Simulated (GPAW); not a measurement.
**InAs: plasmons and their dispersion**

What would EELS show for InAs at finite q? The cell comes from an older database entry, whose edges can differ from later determinations, mostly by under a per cent.

Calculated with GPAW 26.7.0; DFT, PBE, plane-wave PAW (GPAW data sets), scalar-relativistic, RPA, finite momentum transfer.

The database entry behind the starting cell differs from later determinations by our own check (about 0.4 % short), so it need not match the best structure at ambient conditions.

**1. The structure**

Symmetry: F-43m, No. 216, cubic system. The conventional cell has a = 6.036 Å, b = 6.036 Å, c = 6.036 Å, α = 90.00°, β = 90.00°, γ = 90.00°. Nearest to In lie 4 As at 2.61 Å. Nearest to As lie 4 In at 2.61 Å. Farther neighbours are not listed.

Structure file:

```
In As
1.0
     0.00000    3.01800    3.01800
     3.01800    0.00000    3.01800
     3.01800    3.01800    0.00000
In As
1 1
Cartesian
  0.0000 0.0000 0.0000
  4.5270 4.5270 4.5270
```

**2. Loss at finite momentum**

The inverse dielectric function at finite momentum is what electrons and inelastic X-rays measure.

The input, eels.py:

```python
import numpy as np
from gpaw.response.df import DielectricFunction

df = DielectricFunction('full.gpw', frequencies={'type': 'nonlinear', 'domega0': 0.03, 'omega2': 8},
                        ecut=50,
                        eta=0.15,
                        nbands=36,
                        txt='df.txt')
for i, q_c in enumerate([[0.1000000000, 0.0000000000, 0.0000000000], [0.2000000000, 0.0000000000, 0.0000000000], [0.3000000000, 0.0000000000, 0.0000000000], [0.4000000000, 0.0000000000, 0.0000000000]]):
    df.get_eels_spectrum(xc='RPA', q_c=np.array(q_c), filename=f'eels_{i}.csv')
```

Launch:

```console
$ OMP_NUM_THREADS=1 python eels.py
```

Output:

```text
Using integrator: PointIntegrator
NonLinearFrequencyDescriptor(from 0.000 to 47.973 eV, 460 points)
Nonperiodic BCs:  [False False False]
Using integrator: PointIntegrator
NonLinearFrequencyDescriptor(from 0.000 to 47.973 eV, 460 points)
Nonperiodic BCs:  [False False False]
Using integrator: PointIntegrator

Calculating chi0 body with:
    Ground state adapter containing:
    Number of spins: 1
    Number of kpoints: 1000
    Number of irreducible kpoints: 47
    Number of completely occupied states: 6
    Number of partially occupied states: 10

    Linear response parametrization:
    q_c: [0.1, 0.0, 0.0]
    Number of frequency points: 460
    Planewave cutoff: 50.0
    Number of bands: 36
    Number of planewaves: 55
    Broadening (eta): 0.15

Integrating chi0 body.

Symmetries of q_c:
    Direct symmetries (Uq -> q): 6
    Indirect symmetries (TUq -> q): 0
In total 6 allowed symmetries.

220 groups of equivalent kpoints. 78.0% reduction.

Integral kind: spectral function
```

Elapsed: 64 s, on 1 thread of Arm Neoverse V2, shared host; peak memory 0.29 GiB.

Read-outs, printed or worked out from the files:

```
centre of weight of the strongest loss peak in the window : 13.91 eV
```

The momentum lies along (-0.58, 0.58, 0.58); shown as far as the bands summed reach, 30 eV; sum at mesh points, not converged in k. Table of loss function −Im 1/ε(q,E) by energy loss; read off at these points:

| energy loss (eV) | q = 0.18 Å⁻¹ | q = 0.36 Å⁻¹ | q = 0.54 Å⁻¹ | q = 0.72 Å⁻¹ |
| --- | --- | --- | --- | --- |
| 0.0 | 0 | 0 | 0 | 0 |
| 1.0 | 0.00981 | 0.00315 | 0.00362 | 0.00615 |
| 2.0 | 0.0220 | 0.0126 | 0.00656 | 0.00436 |
| 3.0 | 0.0812 | 0.0391 | 0.0199 | 0.0149 |
| 4.0 | 0.0571 | 0.0729 | 0.0581 | 0.0447 |
| 5.0 | 0.110 | 0.0943 | 0.0965 | 0.0697 |
| 6.0 | 0.116 | 0.114 | 0.114 | 0.104 |
| 7.0 | 0.172 | 0.167 | 0.158 | 0.142 |
| 8.0 | 0.269 | 0.238 | 0.205 | 0.191 |
| 9.0 | 0.328 | 0.310 | 0.344 | 0.240 |
| 10.0 | 0.438 | 0.466 | 0.407 | 0.310 |
| 11.0 | 0.646 | 0.589 | 0.578 | 0.488 |
| 12.0 | 1.22 | 1.03 | 0.772 | 0.677 |
| 13.0 | 2.06 | 1.56 | 1.10 | 0.738 |
| 14.0 | 2.34 | 2.15 | 1.48 | 0.979 |
| 14.4 | 2.48 | 2.22 | 1.72 | 1.15 |
| 14.6 | 2.32 | 2.28 | 1.83 | 1.26 |
| 14.8 | 2.08 | 2.12 | 1.83 | 1.24 |
| 15.0 | 1.81 | 1.90 | 1.74 | 1.27 |
| 16.0 | 1.23 | 1.35 | 1.57 | 1.41 |
| 17.0 | 1.17 | 1.30 | 1.35 | 1.36 |
| 17.6 | 0.998 | 1.05 | 1.31 | 1.47 |
| 18.0 | 0.959 | 0.970 | 1.10 | 1.21 |
| 19.0 | 0.792 | 0.887 | 0.991 | 1.11 |
| 20.0 | 0.886 | 0.944 | 1.04 | 1.09 |
| 21.0 | 0.654 | 0.647 | 0.735 | 0.879 |
| 22.0 | 0.519 | 0.551 | 0.618 | 0.702 |
| 23.0 | 0.502 | 0.521 | 0.547 | 0.638 |
| 24.0 | 0.381 | 0.404 | 0.440 | 0.511 |
| 25.0 | 0.362 | 0.375 | 0.388 | 0.417 |
| 26.0 | 0.360 | 0.348 | 0.349 | 0.373 |
| 27.0 | 0.370 | 0.368 | 0.381 | 0.398 |
| 28.0 | 0.346 | 0.340 | 0.352 | 0.369 |
| 29.0 | 0.342 | 0.328 | 0.318 | 0.328 |

The loss function −Im 1/ε(q,E) (q = 0.18 Å⁻¹) has its highest peak at 14.4 eV.

**3. Outcome**

```json
{
  "centre of weight of the strongest loss peak in the window (loss at finite momentum, q = 0.18 per Å)": "13.9 eV"
}
```

In words: At q = 0.18 Å⁻¹ the loss function has distinct maxima near 14.4 eV, 17.0 eV, 20.0 eV and 26.4 eV. Loss at finite momentum: the centre of weight of the main loss peak, taken over the points above half height, moves from 13.9 eV at q = 0.18 Å⁻¹ to 17.0 eV at 0.72 Å⁻¹. Heights and fine structure depend on the k-mesh and the broadening typed. The window ends at 30 eV, and stronger loss can lie above it. Besides steps told in other documents, this task had 5 steps that the program refused or didn't finish; those not told in a step above aren't shown.

[Machine, clock and banner lines and Python warnings are left out of the logs.]

[Logs are printed without paths, hosts, clocks, repeated set-up lines and the standing remarks that a program may print on its own settings, such as how far it seeks lower states.]

[Hosts, paths, dates, database ids (printed as entryN), source tags and the programs' standing remarks are cut or masked in the printed files.]
